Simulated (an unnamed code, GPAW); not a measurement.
**CdF2 (model structure) sheet: optical absorption**

A sheet has no bulk dielectric constant, so the results for CdF2 (model structure) are given per area. The structure is a model built here, which may or may not match a known phase. The cell is first relaxed with the unnamed code.

Calculated with GPAW 26.7.0; DFT, PBE, plane-wave PAW (GPAW data sets), scalar-relativistic, RPA, optical limit.

Most raw output is cut from this account.

### 1. Starting point

The cell holds 3 atoms: 1 Cd and 2 F. Cell: a = 2.960 Å, b = 2.960 Å, c = 28.210 Å, α = 90.0°, β = 90.0°, γ = 60.2°. All Cl replaced by F in a single layer of CdCl2. Vacuum lies along c. The height across the vacuum is the one that the program set for its solve, not the one typed.

### 2. Relaxation

The structure was built or cut out here, so it is relaxed before any spectrum is computed.

This step: DFT, PBE, plane-wave PAW, default files, scalar-relativistic, relaxation (unnamed code).

input.yaml

```yaml
crystal:
  lattice:
    - [2.95993756, 0.0, 0.0]
    - [1.47006705, 2.56882686, 0.0]
    - [0.0, 0.0, 18.87396684]
  atoms:
    - { symbol: Cd, position: [0.66717091, 0.66549302, 0.5] }
    - { symbol: F, position: [-5.0e-09, 5.0e-09, 0.55841449] }
    - { symbol: F, position: [0.334341825, 0.330986035, 0.44158551] }
  periodic: [true, true, false]
kpoints:
  mp_grid: { grid: [9, 9, 1] }
scf:
  occupations: { method: fermi_dirac, width: 0.05 }
hamiltonian:
  xc: pbe
output:
  forces: true
  stress: true
  write_density: true
  write_potential: true
  elf: true
  volumetric_format: npy
relax:
  f_tol: 0.02
  max_steps: 50
  cell: {}
```

Started as:

```sh
$ dft run input.yaml --threads 1 --pin off --max-ram 4096MiB --backend cpu --events-out ev --progress --plain --runs-dir out
```

Wall time 3 min (1 thread of Arm Neoverse V1, shared host); peak memory 0.58 GiB.

With the open boundary the program solves in a cell lengthened to 28.2 Å along the normal; volumes below are of that cell.

The steps of the relaxation:

| step | energy less that of the first step (eV) | largest force component (eV/Å) | volume (Å³) |
| --- | --- | --- | --- |
| 1 | 0.0000 | 3.8661 | 214.50 |
| 2 | -1.4363 | 1.0395 | 235.83 |
| 3 | -1.8121 | 0.2664 | 258.26 |
| 4 | -1.8291 | 0.0188 | 281.91 |
| 5 | -1.8645 | 0.0242 | 271.20 |
| 6 | -1.8644 | 0.0033 | 271.81 |
| 7* | -2.0906 | 0.0055 | 271.81 |
| 8 | -2.1780 | 0.0113 | 285.78 |
| 9 | -2.2021 | 0.0118 | 305.76 |
| 10 | -2.2047 | 0.0015 | 304.04 |
| 11* | -2.2454 | 0.0035 | 304.04 |
| 12 | -2.2456 | 0.0055 | 307.17 |
| 13 | -2.2451 | 0.0029 | 308.20 |
| 14* | -2.2475 | 0.0031 | 308.20 |

Relaxation steps marked * repeat the geometry before them on a plane-wave basis chosen anew for their cell, so energy and pressure can jump there.

Forces are held to the 2 operations that the run works with; a distortion that breaks them can't arise in this run.

| cell as run | before | after | change |
| --- | --- | --- | --- |
| a (Å) | 2.960 | 3.552 | +20.0 % |
| b (Å) | 2.960 | 3.552 | +20.0 % |
| γ (°) | 60.22 | 60.01 | -0.4 % |

The atoms that moved most (Å, along periodic axes as changes of fractional coordinates times the final cell, across vacuum about the mean position):

| atom | dx | dy | dz | length |
| --- | --- | --- | --- | --- |
| F3 | 0.000 | 0.004 | 0.108 | 0.108 |
| F2 | 0.000 | -0.004 | -0.108 | 0.108 |

The relaxed structure:

```xyz
3
Lattice="3.5516 0.0068 0.0000 1.7698 3.0796 0.0000 0.0000 0.0000 28.2101" Properties=species:S:1:pos:R:3
Cd    3.5473    2.0539    9.4370
F    -0.0003   -0.0036   10.4316
F     1.7735    1.0252    8.4424
```

The relaxation ends with a largest force component of 0.0031 eV/Å.

### 3. Ground state

The self-consistent density comes first; it also tells whether there is a gap, which decides the occupations and the need for a Drude term.

This step: DFT, PBE, plane-wave PAW (GPAW data sets), scalar-relativistic, ground state (GPAW 26.7.0).

The cell differs from the one that the last finished run ended in (c 28.210 → 18.874 Å).

gs.py

```python
from ase import Atoms
from ase.dft.bandgap import bandgap
from gpaw import GPAW, PW, FermiDirac

atoms = Atoms(['Cd', 'F', 'F'],
              cell=[[3.551811951982, 0.006852242210, 0.000000000000],
                    [1.769971760164, 3.079385500986, 0.000000000000],
                    [0.000000000000, 0.000000000000, 18.873966840000]],
              scaled_positions=[[0.667170910000, 0.665493020000, 0.500000000000],
                                [0.000504243333, 0.998826353333, 0.552697792000],
                                [0.333837576667, 0.332159686667, 0.447302208000]],
              pbc=[True, True, False])
atoms.calc = GPAW(mode=PW(450), xc='PBE', kpts={'size': (7, 7, 1), 'gamma': True},
                  occupations=FermiDirac(0.05), maxiter=150, txt='gs.txt')
print('energy (eV)', atoms.get_potential_energy())
print('Fermi level (eV)', atoms.calc.get_fermi_level())
print('valence electrons', atoms.calc.get_number_of_electrons())
print('gap (eV)', bandgap(atoms.calc, output=None)[0])
print('direct gap (eV)', bandgap(atoms.calc, direct=True, output=None)[0])
atoms.calc.write('gs.gpw')
```

Started as:

```sh
$ OMP_NUM_THREADS=1 python gs.py
```

Read-outs, printed or worked out from the files:

| Quantity | Value |
| --- | --- |
| energy | -10.05 eV |
| Fermi energy | -5.251 eV |
| gap on the k-mesh | 3.816 eV |
| direct gap on the mesh | 3.816 eV |
| electrons | 26 |

There is a gap, 3.82 eV on this mesh (points off the mesh can give less), so no carriers' term is needed.

### 4. Coarser mesh, 10×10×1

The spectrum is a sum over the zone, so the mesh is the first thing to converge.

This step: DFT, PBE, plane-wave PAW (GPAW data sets), scalar-relativistic, bands at fixed density (GPAW 26.7.0).

nscf.py

```python
from ase.dft.bandgap import bandgap
from gpaw import GPAW, FermiDirac

calc = GPAW('gs.gpw').fixed_density(kpts={'size': (10, 10, 1), 'gamma': True}, nbands=55, convergence={'bands': 49},
                                    occupations=FermiDirac(0.001), txt='nscf.txt')
print('gap (eV)', bandgap(calc, output=None)[0])
print('direct gap (eV)', bandgap(calc, direct=True, output=None)[0])
print('top band over the Fermi level (eV)', min(calc.get_eigenvalues(kpt=k)[48] for k in range(len(calc.get_ibz_k_points()))) - calc.get_fermi_level())
calc.write('full.gpw', mode='all')
```

Started as:

```sh
$ OMP_NUM_THREADS=1 python nscf.py
```

### 5. Dielectric function on the coarser mesh, 10×10×1

Transitions between filled and empty bands, summed over the zone, give the optical response, so mesh, band count and broadening shape it.

This step: DFT, PBE, plane-wave PAW (GPAW data sets), scalar-relativistic, RPA, optical limit (GPAW 26.7.0).

df.py

```python
from gpaw.response.df import DielectricFunction

df = DielectricFunction('full.gpw', frequencies={'type': 'nonlinear', 'domega0': 0.03, 'omega2': 8},
                        ecut=80,
                        eta=0.05,
                        nbands=49,
                        truncation='2D',
                        txt='df.txt')
for direction in ['x']:
    df.get_polarizability(xc='RPA', direction=direction, filename=f'df_{direction}.csv')
```

Started as:

```sh
$ OMP_NUM_THREADS=1 python df.py
```

This step gave:

```
static polarisability along x : 0.4963 Å
```

Some rows of df_x.csv (energy; Re and Im without local fields; Re and Im with them):

```text
0.000000, 0.512674, 0.000000, 0.496299, 0.000000
0.555532, 0.515119, 0.000444, 0.498632, 0.000423
1.143969, 0.523311, 0.000962, 0.506448, 0.000918
1.768324, 0.539381, 0.001645, 0.521770, 0.001567
2.431988, 0.567650, 0.002698, 0.548688, 0.002567
3.138794, 0.618578, 0.004787, 0.597082, 0.004544
3.893091, 0.738087, 0.015847, 0.710420, 0.015064
4.699832, 1.009369, 0.125883, 0.960968, 0.116910
5.564682, 0.587737, 0.358266, 0.571315, 0.349859
6.494155, 0.581238, 0.264300, 0.559371, 0.257262
7.495775, 0.072936, 0.643810, 0.067740, 0.652478
8.578281, 0.363349, 0.648109, 0.363652, 0.614769
9.751884, -0.597905, 0.532007, -0.682919, 0.601841
11.028587, 0.073506, 0.318451, 0.039357, 0.314237
12.422601, -0.001864, 0.447819, -0.014319, 0.424480
13.950874, 0.227480, 0.372909, 0.202207, 0.316362
15.633783, -0.229254, 0.406502, -0.203581, 0.387500
17.496047, -0.167601, 0.228765, -0.157139, 0.220111
19.567954, -0.150413, 0.224454, -0.119487, 0.248336
```

The absorbance of the free sheet, E ∥ x has structure finer than the step of the table below, so its rows give means over 0.5 eV, whole bins alone (the curve runs from 0 to 19.9 eV). Peaks (eV: height): 5.32: 4.60, 5.92: 4.62, 9.62: 7.86, 14.13: 4.50, 15.05: 7.33, 15.44: 5.22, 15.93: 4.85.

Sum at mesh points, not converged in k; values under the direct gap are tails of Lorentzian lines. Absorbance of the free sheet, E ∥ x against photon energy; means over each step:

| photon energy (eV) | absorbance of the free sheet, E ∥ x (%) |
| --- | --- |
| 1.0 | 5.2e-4 |
| 1.5 | 0.00123 |
| 2.0 | 0.00241 |
| 2.5 | 0.00436 |
| 3.0 | 0.00781 |
| 3.5 | 0.0156 |
| 4.0 | 0.123 |
| 4.5 | 0.181 |
| 5.0 | 1.41 |
| 5.5 | 1.88 |
| 6.0 | 2.91 |
| 6.5 | 1.19 |
| 7.0 | 2.26 |
| 7.5 | 2.44 |
| 8.0 | 2.65 |
| 8.5 | 2.69 |
| 9.0 | 3.77 |
| 9.5 | 6.80 |
| 10.0 | 2.61 |
| 10.5 | 2.26 |
| 11.0 | 2.40 |
| 11.5 | 2.82 |
| 12.0 | 3.85 |
| 12.5 | 3.25 |
| 13.0 | 3.65 |
| 13.5 | 3.11 |
| 14.0 | 3.39 |
| 14.5 | 3.87 |
| 15.0 | 5.78 |
| 15.5 | 4.42 |
| 16.0 | 4.22 |
| 16.5 | 3.04 |
| 17.0 | 2.90 |
| 17.5 | 2.62 |
| 18.0 | 3.02 |
| 18.5 | 2.56 |
| 19.0 | 2.62 |
| 19.5 | 3.05 |

The Im polarisability per area, E ∥ x has structure finer than the step of the table below, so its rows give means over 1 eV, whole bins alone (the curve runs from 0 to 19.9 eV). Peaks (eV: height): 5.3: 1.43, 5.9: 1.29, 6.2: 0.897, 7.4: 0.951, 9.3: 1.36, 9.6: 1.40, 15.1: 0.826.

Sum at mesh points, not converged in k; values under the direct gap are tails of Lorentzian lines. Table of Im polarisability per area, E ∥ x by photon energy; means over each step:

| photon energy (eV) | Im polarisability per area, E ∥ x (Å) |
| --- | --- |
| 1 | 8.0e-4 |
| 2 | 0.00190 |
| 3 | 0.00422 |
| 4 | 0.0354 |
| 5 | 0.447 |
| 6 | 0.533 |
| 7 | 0.527 |
| 8 | 0.472 |
| 9 | 0.796 |
| 10 | 0.595 |
| 11 | 0.346 |
| 12 | 0.478 |
| 13 | 0.428 |
| 14 | 0.384 |
| 15 | 0.568 |
| 16 | 0.404 |
| 17 | 0.270 |
| 18 | 0.252 |
| 19 | 0.227 |

### 6. What came out

| Item | Value |
| --- | --- |
| static polarisability along x | 0.496 Å |

**Reading.** At this level (PBE, RPA) the CdF2 sheet has a static in-plane polarisability of 0.50 Å and absorbs 0.0 % of green light at normal incidence. On the mesh the gap is 3.82 eV and the least direct gap 3.82 eV. Excitons and phonon-assisted transitions are missing; PBE gaps are as a rule too small, which pulls the onset down and the polarisability up. GPAW gives the polarisability directly, with the Coulomb interaction cut off across the sheet. The mesh misses the corner K of the hexagonal zone, so gaps read from it can be too wide where band edges lie there. In this version of GPAW the matrix elements of the optical limit are incomplete, which can lower ε − 1 by up to a tenth where first-row anions or d states rule, and shift it by more in d metals. The sum runs over mesh points 0.20 Å⁻¹ apart with no interpolation, so peaks are partly noise of the mesh and static values carry its error. Besides steps told in other documents, this task had 1 step that ran out of time; those not told in a step above aren't shown.

[Machine, clock and banner lines and Python warnings are left out of the logs.]

[Logs are printed without paths, hosts, clocks, repeated set-up lines and the standing remarks that a program may print on its own settings, such as how far it seeks lower states.]

[Hosts, paths, dates, database ids (printed as entryN), source tags and the programs' standing remarks are cut or masked in the printed files.]
